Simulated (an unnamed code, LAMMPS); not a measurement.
## Glassy 77SiO2-6B2O3-8CaO-8MgO (mol %) (142 atoms): a reference run and its variants

Density of this cell: 2.52 g/cm³. The cell holds 142 atoms: 37 Si, 6 B, 4 Ca, 4 Mg and 91 O. Cell: a = 12.289 Å, b = 12.289 Å, c = 12.289 Å, α = 90.0°, β = 90.0°, γ = 90.0°. 142 atoms (37 Si, 6 B, 4 Ca, 4 Mg, 91 O) placed at random at 2.31 g/cm³, melted at 3000 K for 20 ps at fixed volume with the Buckingham and Coulomb pair potential of Guillot and Sator (Geochim. Cosmochim. Acta 71, 1249 (2007)) with the boron terms of Wang et al. (J. Non-Cryst. Solids 498, 294 (2018)). Quenched from 3000 K to 300 K at 300 K/ps and fixed volume, held 10 ps at zero pressure.

Geometry: as in the input.

Reference run: Kohn-Sham DFT, PBE, PAW (set soft_2), plane waves (unnamed code), cutoff 420 eV, Γ point, fixed occupations.

| Property | Result |
| --- | --- |
| r.m.s. force component | 1.084 eV/Å |
| pressure | 0.3466 GPa |
| gap (highest filled to lowest empty level) | 3.016 eV |
| SCF cycles | 9 |
| time | 36 s on 4 threads of Intel Xeon Platinum 8488C (Sapphire Rapids), shared host |

**Question.** The same geometry is run again with each of these changes. How far do the results move, and how long does each run take?
- charge +1 (smearing 0.025 eV, spin polarised)
- functional LDA
- cutoff 500 eV
- functional r2SCAN (500 eV)
- accuracy = "high" and scf.n_extra_bands = 8

Each row is set against the plane-wave reference (Kohn-Sham DFT, PBE, PAW (set soft_2), plane waves; r.m.s. force component 1.08 eV/Å). Energies are set beside the reference only for runs with its functional, potentials and electron count. The program adds a Pulay correction for the finite basis to its stress, so pressure follows the cutoff otherwise than in a code without one. Times are for 4 threads of Intel Xeon Platinum 8488C (Sapphire Rapids), shared host. The reference's time includes ELF and grids, which some other runs skip.

| run | Δ force, r.m.s. (meV/Å) | share of r.m.s. force (%) | Δ energy (meV/atom) | Δ pressure (GPa) | Δ gap (eV) | cycles | time | host memory (GiB) |
| --- | --- | --- | --- | --- | --- | --- | --- | --- |
| reference | - | - | - | - | - | 9 | 36 s | 3.0 |
| charge +1 (smearing 0.025 eV, spin polarised) | 180 | 16.6 | - | - | - | 44 | 2 min | 5.0 |
| functional LDA | 176 | 16.2 | - | -7.06 | -0.137 | 10 | 26 s | 2.8 |
| cutoff 500 eV | 0.684 | 0.063 | -3.34 | 0.0172 | 7.0e-4 | 9 | 33 s | 3.6 |
| functional r2SCAN (500 eV) | 156 | 14.4 | - | -4.85 | 0.502 | 10 | 57 s | 5.5 |
| accuracy = "high" and scf.n_extra_bands = 8 | 0.013 | 0.0012 | 0 | 0 | 0 | 12 | 26 s | 2.8 |

Among the changes of functional, dispersion, potentials or spin set against this reference, functional LDA moves the forces most, by 176 meV/Å r.m.s. (16 %). Among numerical settings the force difference runs from 0.013 meV/Å (accuracy = "high" and scf.n_extra_bands = 8) to 0.68 meV/Å (cutoff 500 eV). 

[Hosts, paths, dates, database ids (printed as entryN), source tags and the programs' standing remarks are cut or masked in the printed files.]
